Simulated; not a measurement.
# Preparing Cs2S (Pnma) as a host crystal, part 3 of 3

Aim: the runs on the perfect crystal Cs2S (Pnma) that a defect calculation needs first.

Plane-wave PAW DFT, LDA; single point of the host's primitive cell on a dense mesh (the session's first sound run).

So far: The structure; Primitive cell on a dense mesh; Self-consistent run; Defect free supercell relaxed from its symmetric sites.

### Step 5. Defect free supercell relaxed from displaced atoms

This step: plane-wave PAW DFT, LDA; relaxation of the defect-free supercell from random displacements, a test of the host's stability.

Input file pristine.rattled/input.yaml:

```yaml
crystal:
  lattice:
    - [16.485641927, 0.0, 0.0]
    - [8.2428209635, 10.3725777489, 0.0]
    - [0.0, 0.0, 20.2160651735]
  atoms:
    - { symbol: Cs, position: [0.0477738732, 0.375, 0.16241268] }
    - { symbol: Cs, position: [0.2977738732, 0.875, 0.16241268] }
    - { symbol: Cs, position: [0.2022261268, 0.125, 0.33758732] }
    - { symbol: Cs, position: [0.4522261268, 0.625, 0.33758732] }
    - { symbol: Cs, position: [0.0477738732, 0.875, 0.08758732] }
    - { symbol: Cs, position: [0.2977738732, 0.375, 0.08758732] }
    - { symbol: Cs, position: [0.2022261268, 0.625, 0.41241268] }
    - { symbol: Cs, position: [0.4522261268, 0.125, 0.41241268] }
    - { symbol: Cs, position: [0.2393077219, 0.875, 0.4638394546] }
    - { symbol: Cs, position: [0.4893077219, 0.375, 0.4638394546] }
    - { symbol: Cs, position: [0.0106922781, 0.625, 0.0361605453] }
    - { symbol: Cs, position: [0.2606922781, 0.125, 0.0361605453] }
    - { symbol: Cs, position: [0.2393077219, 0.375, 0.2861605454] }
    - { symbol: Cs, position: [0.4893077219, 0.875, 0.2861605454] }
    - { symbol: Cs, position: [0.0106922781, 0.125, 0.2138394546] }
    - { symbol: Cs, position: [0.2606922781, 0.625, 0.2138394546] }
    - { symbol: S, position: [0.1914446466, 0.875, 0.3061960219] }
    - { symbol: S, position: [0.4414446466, 0.375, 0.3061960219] }
    - { symbol: S, position: [0.0585553534, 0.625, 0.1938039781] }
    - { symbol: S, position: [0.3085553534, 0.125, 0.1938039781] }
    - { symbol: S, position: [0.1914446466, 0.375, 0.4438039781] }
    - { symbol: S, position: [0.4414446466, 0.875, 0.4438039781] }
    - { symbol: S, position: [0.0585553534, 0.125, 0.0561960219] }
    - { symbol: S, position: [0.3085553534, 0.625, 0.0561960219] }
    - { symbol: Cs, position: [0.0477738732, 0.375, 0.66241268] }
    - { symbol: Cs, position: [0.2977738732, 0.875, 0.66241268] }
    - { symbol: Cs, position: [0.2022261268, 0.125, 0.83758732] }
    - { symbol: Cs, position: [0.4522261268, 0.625, 0.83758732] }
    - { symbol: Cs, position: [0.0477738732, 0.875, 0.58758732] }
    - { symbol: Cs, position: [0.2977738732, 0.375, 0.58758732] }
[... 60 atom lines left out ...]
    - { symbol: S, position: [0.5585553533, 0.625, 0.6938039781] }
    - { symbol: S, position: [0.8085553534, 0.125, 0.6938039781] }
    - { symbol: S, position: [0.6914446466, 0.375, 0.9438039781] }
    - { symbol: S, position: [0.9414446466, 0.875, 0.9438039781] }
    - { symbol: S, position: [0.5585553533, 0.125, 0.5561960219] }
    - { symbol: S, position: [0.8085553534, 0.625, 0.5561960219] }
basis:
  ecutwfc: 420
  xc_grid: 2
hamiltonian:
  xc: lda
kpoints:
  mp_grid: { grid: [1, 1, 1] }
scf:
  occupations: { method: fermi_dirac, width: 0.01 }
  max_iter: 80
output:
  forces: true
relax:
  f_tol: 0.01
  max_steps: 120
  random_displacement: { amplitude: 0.08, seed: 57 }
checkpoint:
  write: "../pristine.rattled.run"
  compress: false
  write_wavefunctions: false
  write_every: 100000
```

Launch:

```bash
dft run input.yaml --threads 4 --pin off --max-ram 15073MiB --backend cpu --events-out ev --progress --plain --runs-dir out
```

Numbers of over 12 decimals in the logs are rounded to 6 here.

Output:

```text
[...]
Crystal: 96 atoms, lattice volume = 3456.919 Å³
Basis set: ecut = 420 eV, 67587 PW (Γ), exchange–correlation on 240×180×288 points (8 copies of the dense FFT grid, shifted against one another)
Bands: 480, of which v1, the nominal top of the filled ones, is band 384 counted from 1 (383 counted from 0)
Symmetry: 1 space group operations
k-points: 1
[...]
SCF iter   1: F=—  HF=-380244.114037 eV  |F-HF|=—  |Δ(HF+E_count)|=         —  Δρ=4.58e-3  dr2=1.17e0  ethr=1.77e-3  ⟨swp⟩=12.0  Hψ=2705  notcnv=0  defer=56
[...]
SCF iter   7: F=-380243.800395 eV  HF=-380243.800395 eV  |F-HF|=2.70e-8  |Δ(HF+E_count)|=   1.79e-6  Δρ=1.97e-6  dr2=1.78e-7  ethr=3.26e-10  ⟨swp⟩=3.0  Hψ=1607  notcnv=0
SCF 1 converged in 7 iterations: F = -380243.800395 eV  dr2 = 1.78e-7
[...]
relax step   1: F+E_penalty+E_count = -380243.80039506 eV  Δ(F+E_penalty+E_count) = +0.000e0 eV  max|allowed force component| = 3.332e-1 eV/Å  Δτ_max = 0.0000 Å  (7 SCF iters, dr2 threshold 2.50e-6 eV, accepted)
[...]
relax step   2: F+E_penalty+E_count = -380244.46182613 eV  Δ(F+E_penalty+E_count) = -6.614e-1 eV  max|allowed force component| = 1.036e-1 eV/Å  Δτ_max = 0.0926 Å  (6 SCF iters, dr2 threshold 6.94e-6 eV, accepted)
relax step   3: F+E_penalty+E_count = -380244.54842521 eV  Δ(F+E_penalty+E_count) = -8.660e-2 eV  max|allowed force component| = 8.167e-3 eV/Å  Δτ_max = 0.0761 Å  (6 SCF iters, dr2 threshold 6.71e-7 eV, accepted)
iter 1 solved again at ethr=3.48e-11 eV; its pass at ethr=3.10e-3 eV (dr2=2.67e-7 eV) is discarded
[...]
SCF iter   2: F=-380244.548425 eV  HF=-380244.548425 eV  |F-HF|=3.20e-8  |Δ(HF+E_count)|=   4.05e-8  Δρ=1.43e-6  dr2=9.06e-8  ethr=1.30e-11  ⟨swp⟩=3.0  Hψ=1304  notcnv=0
SCF 4 converged in 2 iterations: F = -380244.548425 eV  dr2 = 9.06e-8
relax step   4: F+E_penalty+E_count = -380244.54842526 eV  Δ(F+E_penalty+E_count) = -4.552e-8 eV  max|allowed force component| = 8.169e-3 eV/Å  Δτ_max = 0.0000 Å  (2 SCF iters, accepted)
SCF converged after 2 iterations
Free energy (F): -380244.548425 eV
[...]
Internal energy: -380244.548425 eV  (E = F + TS)
E sigma→0 (E₀):  -380244.548425 eV
Fermi energy:    6.884065 eV
[...]
--- Forces (eV/Å), atoms counted from 1 ---
  atom   1  Cs     0.00120357     0.00464174    -0.00215909
  atom   2  Cs     0.00025892    -0.00648956     0.00027271
  atom   3  Cs     0.00093168     0.00130479    -0.00014115
  atom   4  Cs    -0.00082122    -0.00079117     0.00287907
  atom   5  Cs    -0.00224113     0.00065710     0.00285829
  atom   6  Cs    -0.00000060    -0.00112650     0.00128611
  atom   7  Cs    -0.00058906     0.00029450    -0.00573717
  atom   8  Cs    -0.00125968     0.00435265    -0.00373535
  atom   9  Cs    -0.00175204    -0.00017881    -0.00211890
  atom  10  Cs     0.00107239     0.00161564    -0.00020152
  atom  11  Cs    -0.00352010     0.00169296     0.00111433
  atom  12  Cs     0.00000892    -0.00000112     0.00399205
  atom  13  Cs     0.00066382    -0.00073218    -0.00578694
  atom  14  Cs    -0.00127449     0.00347226    -0.00254971
  atom  15  Cs     0.00286962    -0.00046213     0.00209325
  atom  16  Cs     0.00273268    -0.00194952     0.00304751
  atom  17  S     -0.00151445     0.00010074     0.00509610
  atom  18  S     -0.00193908    -0.00406170     0.00648355
  atom  19  S     -0.00199422    -0.00014208    -0.00241676
  atom  20  S     -0.00255497     0.00113882    -0.00431573
  atom  21  S     -0.00088580    -0.00129666    -0.00062310
  atom  22  S     -0.00090716    -0.00065776     0.00019254
  atom  23  S      0.00235120    -0.00184894    -0.00536392
  atom  24  S      0.00189199    -0.00045158    -0.00246886
  atom  25  Cs     0.00088199     0.00289038    -0.00200567
  atom  26  Cs    -0.00034244     0.00314968    -0.00363292
  atom  27  Cs     0.00086357     0.00161287     0.00687071
  atom  28  Cs    -0.00021777     0.00277799     0.00657454
  atom  29  Cs     0.00265671     0.00308212     0.00449648
  atom  30  Cs    -0.00184221    -0.00184221     0.00184578
  atom  31  Cs    -0.00107700    -0.00129003     0.00282766
  atom  32  Cs     0.00133173    -0.00528615    -0.00021331
  atom  33  Cs    -0.00275650    -0.00211073     0.00697402
  atom  34  Cs     0.00016659    -0.00152851     0.00428327
  atom  35  Cs     0.00244591     0.00150532    -0.00228337
  atom  36  Cs     0.00286586    -0.00140379    -0.00345356
  atom  37  Cs     0.00309527    -0.00167986     0.00002692
  atom  38  Cs    -0.00025809    -0.00008935    -0.00200777
  atom  39  Cs    -0.00309561    -0.00128520     0.00064934
  atom  40  Cs    -0.00076285    -0.00036889     0.00126849
[...]
atom  85  Cs     0.00209102     0.00206213     0.00050810
  atom  86  Cs    -0.00004417     0.00063681     0.00141599
  atom  87  Cs    -0.00257047     0.00196070    -0.00026023
  atom  88  Cs    -0.00478611     0.00062200    -0.00178032
  atom  89  S     -0.00061873     0.00040919     0.00460667
  atom  90  S     -0.00071675     0.00097565     0.00211131
  atom  91  S     -0.00011191     0.00003930    -0.00169176
  atom  92  S      0.00144559    -0.00247615    -0.00453147
  atom  93  S     -0.00062696     0.00186587    -0.00386808
  atom  94  S      0.00310867    -0.00256523    -0.00626749
  atom  95  S      0.00028942    -0.00231673     0.00256659
  atom  96  S      0.00374029     0.00078214     0.00653722
  max |Σ_I F_I| component: 3.54e-6 eV/Å
--- Relaxed structure (4 steps of the walk, 4 accepted, 0 SCFs on fresh bases) ---
  F+E_penalty+E_count = -380244.54842526 eV   max|allowed force component| = 8.169e-3 eV/Å
  atoms:
    - { symbol: Cs, position: [0.048661, 0.374029, 0.162837] }
    - { symbol: Cs, position: [0.297638, 0.875857, 0.162898] }
    - { symbol: Cs, position: [0.201816, 0.124667, 0.337618] }
    - { symbol: Cs, position: [0.451472, 0.625319, 0.337332] }
    - { symbol: Cs, position: [0.047912, 0.875430, 0.087364] }
    - { symbol: Cs, position: [0.297781, 0.375620, 0.087944] }
    - { symbol: Cs, position: [0.201604, 0.624931, 0.413159] }
    - { symbol: Cs, position: [0.451760, 0.124503, 0.413058] }
    - { symbol: Cs, position: [0.239400, 0.874833, 0.462926] }
    - { symbol: Cs, position: [0.488975, 0.375069, 0.462819] }
    - { symbol: Cs, position: [0.010603, 0.625326, 0.037703] }
    - { symbol: Cs, position: [0.261091, 0.125086, 0.037583] }
    - { symbol: Cs, position: [0.238917, 0.375043, 0.287920] }
    - { symbol: Cs, position: [0.489419, 0.874659, 0.287707] }
    - { symbol: Cs, position: [0.010062, 0.124968, 0.212870] }
    - { symbol: Cs, position: [0.260014, 0.625701, 0.212808] }
    - { symbol: S, position: [0.190407, 0.875285, 0.305300] }
    - { symbol: S, position: [0.440298, 0.375897, 0.305166] }
    - { symbol: S, position: [0.058760, 0.624908, 0.195384] }
    - { symbol: S, position: [0.309418, 0.124817, 0.195380] }
    - { symbol: S, position: [0.190773, 0.374762, 0.445477] }
    - { symbol: S, position: [0.441113, 0.874736, 0.445376] }
    - { symbol: S, position: [0.059072, 0.125239, 0.055447] }
    - { symbol: S, position: [0.308410, 0.625755, 0.055244] }
    - { symbol: Cs, position: [0.048583, 0.374135, 0.662839] }
    - { symbol: Cs, position: [0.298716, 0.873945, 0.662990] }
    - { symbol: Cs, position: [0.201947, 0.124193, 0.837295] }
    - { symbol: Cs, position: [0.452008, 0.624323, 0.837337] }
    - { symbol: Cs, position: [0.048269, 0.874283, 0.587457] }
    - { symbol: Cs, position: [0.298222, 0.375022, 0.587631] }
    - { symbol: Cs, position: [0.201231, 0.625750, 0.912712] }
    - { symbol: Cs, position: [0.450955, 0.126006, 0.912845] }
    - { symbol: Cs, position: [0.239279, 0.875328, 0.962775] }
    - { symbol: Cs, position: [0.488389, 0.375604, 0.962859] }
    - { symbol: Cs, position: [0.010416, 0.624515, 0.537703] }
    - { symbol: Cs, position: [0.260778, 0.124655, 0.537782] }
    - { symbol: Cs, position: [0.238529, 0.375017, 0.787696] }
    - { symbol: Cs, position: [0.489532, 0.874662, 0.787786] }
    - { symbol: Cs, position: [0.011033, 0.124310, 0.712855] }
    - { symbol: Cs, position: [0.260544, 0.624837, 0.712849] }
    - { symbol: S, position: [0.190976, 0.874411, 0.805361] }
    - { symbol: S, position: [0.440334, 0.375047, 0.805301] }
    - { symbol: S, position: [0.058863, 0.624942, 0.695287] }
    - { symbol: S, position: [0.309227, 0.124534, 0.695314] }
    - { symbol: S, position: [0.190791, 0.375452, 0.945517] }
    - { symbol: S, position: [0.441181, 0.874807, 0.945397] }
    - { symbol: S, position: [0.059125, 0.124483, 0.555351] }
    - { symbol: S, position: [0.309280, 0.625054, 0.555334] }
    - { symbol: Cs, position: [0.547883, 0.375286, 0.162945] }
    - { symbol: Cs, position: [0.797974, 0.875142, 0.162859] }
    - { symbol: Cs, position: [0.701205, 0.125663, 0.337894] }
    - { symbol: Cs, position: [0.951376, 0.624902, 0.337624] }
    - { symbol: Cs, position: [0.548025, 0.874922, 0.087813] }
    - { symbol: Cs, position: [0.797944, 0.375511, 0.087313] }
    - { symbol: Cs, position: [0.701861, 0.624590, 0.412817] }
    - { symbol: Cs, position: [0.951871, 0.124197, 0.412896] }
[...]
- { symbol: S, position: [0.690686, 0.875139, 0.305259] }
    - { symbol: S, position: [0.941151, 0.374488, 0.305135] }
    - { symbol: S, position: [0.559243, 0.625064, 0.195101] }
    - { symbol: S, position: [0.808385, 0.125043, 0.195530] }
    - { symbol: S, position: [0.691098, 0.374457, 0.445108] }
    - { symbol: S, position: [0.940625, 0.874611, 0.445370] }
    - { symbol: S, position: [0.558334, 0.125646, 0.055254] }
    - { symbol: S, position: [0.809053, 0.624864, 0.055111] }
[...]
- { symbol: Cs, position: [0.548243, 0.874685, 0.587958] }
    - { symbol: Cs, position: [0.798404, 0.374488, 0.587708] }
    - { symbol: Cs, position: [0.701628, 0.624462, 0.912921] }
    - { symbol: Cs, position: [0.951629, 0.125232, 0.912917] }
    - { symbol: Cs, position: [0.738199, 0.875344, 0.962794] }
    - { symbol: Cs, position: [0.989484, 0.374899, 0.962723] }
    - { symbol: Cs, position: [0.511346, 0.624403, 0.537602] }
    - { symbol: Cs, position: [0.760708, 0.124908, 0.537724] }
    - { symbol: Cs, position: [0.739391, 0.374653, 0.787568] }
    - { symbol: Cs, position: [0.988777, 0.875035, 0.787645] }
    - { symbol: Cs, position: [0.510890, 0.124833, 0.712937] }
    - { symbol: Cs, position: [0.761529, 0.624445, 0.712851] }
    - { symbol: S, position: [0.691164, 0.874754, 0.804958] }
    - { symbol: S, position: [0.941372, 0.374263, 0.805191] }
    - { symbol: S, position: [0.559533, 0.624638, 0.695264] }
    - { symbol: S, position: [0.808824, 0.125014, 0.695395] }
    - { symbol: S, position: [0.690596, 0.374879, 0.945149] }
    - { symbol: S, position: [0.939948, 0.875678, 0.945282] }
    - { symbol: S, position: [0.558889, 0.125174, 0.555288] }
    - { symbol: S, position: [0.808812, 0.624515, 0.555027] }
```

Run time: 2.3 min. Hardware: 4 threads of Arm Neoverse V1, shared host; peak memory 4.2 GiB.

Relaxation path:

```tsv
step	energy less that of the first step (eV)	largest force component (eV/Å)
1	0.0000	0.3332
2	-0.6614	0.1036
3	-0.7480	0.0082
4	-0.7480	0.0082
```

The atoms that moved most (Å, from the sites as typed, ahead of the random displacement, the mean shift of all atoms taken out):

```tsv
atom	dx	dy	dz	length
S89	-0.004	-0.002	-0.031	0.031
S20	0.015	-0.001	0.026	0.031
S94	-0.016	0.008	0.024	0.030
Cs13	-0.003	0.001	0.030	0.030
S21	-0.010	-0.002	0.028	0.030
S45	-0.004	0.005	0.029	0.030
S70	-0.014	-0.003	0.026	0.030
Cs81	-0.013	0.004	-0.027	0.030
```

The relaxation ends 7.8 meV an atom lower than the displaced start, with a largest force component of 0.0082 eV/Å.

### Step 6. Results

| Item | Value |
| --- | --- |
| supercell relaxed in its symmetry less the displaced and relaxed one | -0.001 eV |
| energy an atom at the zone centre alone less that on the dense mesh | 0.006 eV |

**Reading.** Step 5: The energy fell by 0.748 eV from the randomly displaced start; against the sites as typed, S89 ends farthest off, by 0.03 Å, once the mean shift is taken out. The displaced cell ends within 0.01 eV of the symmetric one relaxed in its symmetry, so no lower structure shows in this supercell. All at zero temperature.

[Logs are printed without paths, hosts, clocks, repeated set-up lines and the standing remarks that a program may print on its own settings, such as how far it seeks lower states.]

[Hosts, paths, dates, database ids (printed as entryN), source tags and the programs' standing remarks are cut or masked in the printed files.]

[Runs of the host that timed out are not shown.]

[For some hosts the program warned that the k-mesh of the response run may be too coarse for force constants and the static dielectric constant; such warnings are not always shown.]

[The program warned that the k-mesh of a response run behind this text may be too coarse: force constants, and the static dielectric constant and all else formed from them, are not shown converged.]
